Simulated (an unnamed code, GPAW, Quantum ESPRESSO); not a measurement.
# AlFe: valence-band photoemission, part 3 of 3

What would valence photoemission of AlFe look like, and what sets its shape?

unnamed code, Quantum ESPRESSO 7.5 and GPAW 26.7.0; DFT, PBE, plane-wave PAW, default files, scalar-relativistic (the session's first sound run).

So far. Step 2 (Self-consistent run, DOS and bands): At this lattice the functional leaves a pressure of -6.0 GPa, which narrows the bands against the functional's own equilibrium. At the Fermi level the DOS is 2.31 states/eV a cell, and on the broadened curves Fe 3d holds 89 % of the total there. Step 8 (Quantum ESPRESSO: bands): Of the bands kept, 6 cross the Fermi level on this path, both spins counted.

**9. The same cell in GPAW (continued)**

The electronic bands at the labelled points (eV, zero at the Fermi level; # counts the bands kept):

| point | up #4 | up #5 | up #6 | up #7 | down #4 | down #5 | down #6 | down #7 |
| --- | --- | --- | --- | --- | --- | --- | --- | --- |
| Γ | -0.42 | -0.42 | -0.42 | 6.07 | 0.44 | 0.44 | 0.44 | 6.09 |
| 0.47 of the way | -0.87 | -0.87 | -0.37 | 2.22 | -0.08 | -0.08 | 0.49 | 2.47 |
| X | -1.33 | -1.33 | -0.30 | 0.79 | -0.58 | -0.58 | 0.57 | 1.30 |
| 0.47 of the way | -1.64 | -1.23 | -0.69 | 0.73 | -1.14 | -0.47 | 0.14 | 1.25 |
| M | -2.17 | -1.10 | -1.10 | 0.37 | -2.19 | -0.32 | -0.32 | 0.92 |
| 0.53 of the way | -1.29 | -0.85 | -0.72 | 2.40 | -0.66 | -0.06 | 0.10 | 2.65 |
| Γ | -0.42 | -0.42 | -0.42 | 6.07 | 0.44 | 0.44 | 0.44 | 6.09 |
| 0.47 of the way | -1.31 | -1.11 | -1.11 | 3.51 | -0.66 | -0.46 | -0.46 | 3.80 |
| R | 0.41 | 0.41 | 2.83 | 2.83 | 0.96 | 0.96 | 2.89 | 2.89 |
| 0.53 of the way | -1.28 | -1.07 | -0.37 | 0.83 | -0.84 | -0.36 | 0.22 | 1.35 |
| X | -1.33 | -1.33 | -0.30 | 0.79 | -0.58 | -0.58 | 0.57 | 1.30 |
| jump to R | 0.41 | 0.41 | 2.83 | 2.83 | 0.96 | 0.96 | 2.89 | 2.89 |
| 0.53 of the way | -1.48 | 0.38 | 0.47 | 0.47 | -1.13 | 0.87 | 0.87 | 0.94 |
| M | -2.17 | -1.10 | -1.10 | 0.37 | -2.19 | -0.32 | -0.32 | 0.92 |

The DOS has structure finer than the step of the table below, so its rows give means over 0.5 eV, whole bins alone (the curve runs from -11.4 to 7.9 eV). Peaks (eV: height): -2.20: 2.39, -1.00: 4.15, -0.30: 3.76, 1.40: 1.63, 4.00: 1.20.

The DOS by E, zero at the Fermi level; means over each step:

E (eV), DOS (states/eV/cell) and a bar:
```
    -11.0       0.00 
    -10.5       0.01 
    -10.0       0.08 #
     -9.5       0.15 #
     -9.0       0.20 ##
     -8.5       0.23 ##
     -8.0       0.27 ##
     -7.5       0.33 ###
     -7.0       0.36 ###
     -6.5       0.42 ###
     -6.0       0.50 ####
     -5.5       0.54 ####
     -5.0       0.67 #####
     -4.5       0.59 #####
     -4.0       0.60 #####
     -3.5       0.95 ########
     -3.0       1.50 ############
     -2.5       1.77 ###############
     -2.0       2.14 ##################
     -1.5       2.22 ##################
     -1.0       3.65 ##############################
     -0.5       3.34 ###########################
      0.0       2.41 ####################
      0.5       1.13 #########
      1.0       1.14 #########
      1.5       1.21 ##########
      2.0       0.67 #####
      2.5       0.42 ###
      3.0       0.32 ###
      3.5       0.66 #####
      4.0       1.03 ########
      4.5       1.01 ########
      5.0       0.83 #######
      5.5       0.83 #######
      6.0       0.87 #######
      6.5       0.96 ########
      7.0       0.95 ########
      7.5       0.87 #######
```

**10. Other settings: scf.algorithm = "density_mixing"**

This step: DFT, PBE, plane-wave PAW, default files, scalar-relativistic; changed: scf.algorithm = "density_mixing" (unnamed code).

Some settings are changed to see whether the read-outs move.

input.yaml reads:

```yaml
crystal:
  lattice:
    - [2.91, 0.0, 0.0]
    - [0.0, 2.91, 0.0]
    - [0.0, 0.0, 2.91]
  atoms:
    - { symbol: Fe, position: [0.5, 0.5, 0.5], spin: 3.0 }
    - { symbol: Al, position: [0.0, 0.0, 0.0] }
magnetization:
  spin_polarized: true
kpoints:
  mp_grid: { grid: [14, 14, 14] }
scf:
  occupations: { method: fermi_dirac, width: 0.05 }
  n_extra_bands: 8
  algorithm: density_mixing
hamiltonian:
  xc: pbe
  pseudopotentials: { kind: paw }
output:
  forces: true
  stress: true
  dos:
    projected: true
    de: 0.05
    e_range: [-30, 12]
    nscf_kmesh: { grid: [22, 22, 22] }
```

Started as:

```bash
> dft run input.yaml --threads 4 --pin off --max-ram 8192MiB --backend cpu --events-out ev --progress --plain --runs-dir out
```

Wall time 3.7 s (4 threads of INTEL XEON PLATINUM 8581C at 2.10GHz (Emerald Rapids), shared host); peak memory 0.45 GiB.

This step gave:

- free energy: -5018.6127 eV
- Fermi energy: 13.50 eV
- magnetization: 0.7008 μB
- absolute magnetization: 0.8151 μB
- site moments: 0.7418, -0.03045 μB
- pressure: -5.971 GPa
- share of occupied states in no projected shell: 0.0144 of the occupied states in the window
- DOS at the Fermi level: 2.314 states/eV/cell

The free energy moves by 0.0 meV an atom against the base run, the DOS at the Fermi level from 2.31 to 2.31 states/eV.

**11. Cross-check between programs**

Each program ran the same cell and functional with its own potentials and basis. Levels are from each run's zero of energy.

| quantity | unnamed code | QE | GPAW |
| --- | --- | --- | --- |

**12. Results**

```yaml
least_gap_on_the_mesh_and_the_path: under 0.05 eV or none
strongest_listed_peak_within_13_ev_of_the_zero_at_1486p7_ev: 0.8 eV binding, mostly Fe 3d
strongest_listed_peak_within_13_ev_of_the_zero_at_21p2_ev: 0.8 eV binding, mostly Fe 3d
fe_3d_centre_of_the_filled_part: -1.51 eV (7.3 states an atom)
pbe_4p1_s_on_4_threads: no clear gap, highest Al Kα peak within 13 eV at 0.8 eV (Fe 3d)
without_spin_1p8_s_on_4_threads: no clear gap, highest Al Kα peak within 13 eV at 0.5 eV (Fe 3d)
coarse_dos_2p5_s_on_4_threads: no clear gap, highest Al Kα peak within 13 eV at 0.8 eV (Fe 3d)
qe: no clear gap, highest Al Kα peak within 13 eV at 0.9 eV (Fe 3d)
other_settings_3p7_s_on_4_threads: no clear gap, highest Al Kα peak within 13 eV at 0.9 eV (Fe 3d)
```

AlFe is without a gap at the base level, and its valence spectrum changes with photon energy as the shells' cross sections do. At 21.2 eV the valence spectrum has its highest listed peak within 10.8 eV at 0.8 eV (Fe 3d). At 1486.7 eV the valence spectrum has its highest listed peak within 11.4 eV at 0.8 eV (Fe 3d). The shell named is the one with most of the intensity, cross sections included, not always the one with most states there. In the main run, from 1486.7 eV towards hard X-rays the Fe 4s share grows by 28 points, as its cross section falls more slowly with photon energy than those of the shells it gains on. At 21.2 eV the area is led by Fe 3d (96 %), at 8047.8 eV by Fe 3d (33 %). Kohn–Sham levels aren't quasiparticle energies, so peak positions are approximate. Each run has its own recipe for the spectra (widths, photon energies, in some runs the light), so peak heights and places can differ between runs for that reason too. The state is magnetic, reached from one typed start; no other magnetic start was tried.

[Logs are printed without paths, hosts, clocks, repeated set-up lines and the standing remarks that a program may print on its own settings, such as how far it seeks lower states.]

[Hosts, paths, dates, database ids (printed as entryN), source tags and the programs' standing remarks are cut or masked in the printed files.]

[Maps of the electrostatic potential energy from the unnamed code leave out the sawtooth potential of an applied field or a dipole correction, so their vacuum need not be flat; work functions include it.]

[Peak lists hold at most the 14 tallest peaks of each spectrum; further lines can be left out.]
